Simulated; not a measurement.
The energy per atom of LaBr2 (P6_3/mmc). The structure is hexagonal, space group P6_3/mmc (No. 194). The conventional cell has a = 4.067 Å, b = 4.067 Å, c = 14.279 Å, α = 90.00°, β = 90.00°, γ = 120.00°. Nearest to La lie 6 Br at 3.02 Å. Br has 3 La at 3.02 Å nearest. Farther neighbours and most contacts between anions are not listed. The calculation used plane-wave PAW DFT, PBEsol; relaxation of a reference phase for chemical potentials; PAW set soft_1, with cutoff 420 eV, 8×8×2 k-mesh, smearing width 0.01 eV, PAW set soft 1, starting moments 0.3 0.3 0.3 0.3 0.3 0.3 μB. The formation energy from La (dhcp) and Br (solid Br2 (Cmce)) is -1.788 eV/atom and the volume per atom, start and end is 37.71 and 34.09 Å³. The cell vectors at the end, lengths are 4.067, 4.067, 14.279 Å. The total moment per atom is 0.33 μB. It took 1 run, 38 s in all on 4 threads of Arm Neoverse V1, shared host (the runs of this entry). The cell shrank by 9.6 % in volume. First to last step the energy falls by 0.063 eV, across changes of basis; the largest move, 0.10 Å, is that of Br4 and 3 other atoms alike. The run is spin-polarised, with a total moment of 2.00 μB a cell (absolute 2.04).

```
La Br
1.0
     4.06696    0.00000    0.00000
    -2.03348    3.52209    0.00000
     0.00000    0.00000   14.27941
La Br
2 4
Direct
  0.00000 0.00000 0.75000
  0.00000 0.00000 0.25000
  0.33333 0.66667 0.11716
  0.66667 0.33333 0.61716
  0.33333 0.66667 0.38284
  0.66667 0.33333 0.88284
```

[Logs are printed without paths, hosts, clocks, repeated set-up lines and the standing remarks that a program may print on its own settings, such as how far it seeks lower states.]

[Hosts, paths, dates, database ids (printed as entryN), source tags and the programs' standing remarks are cut or masked in the printed files.]
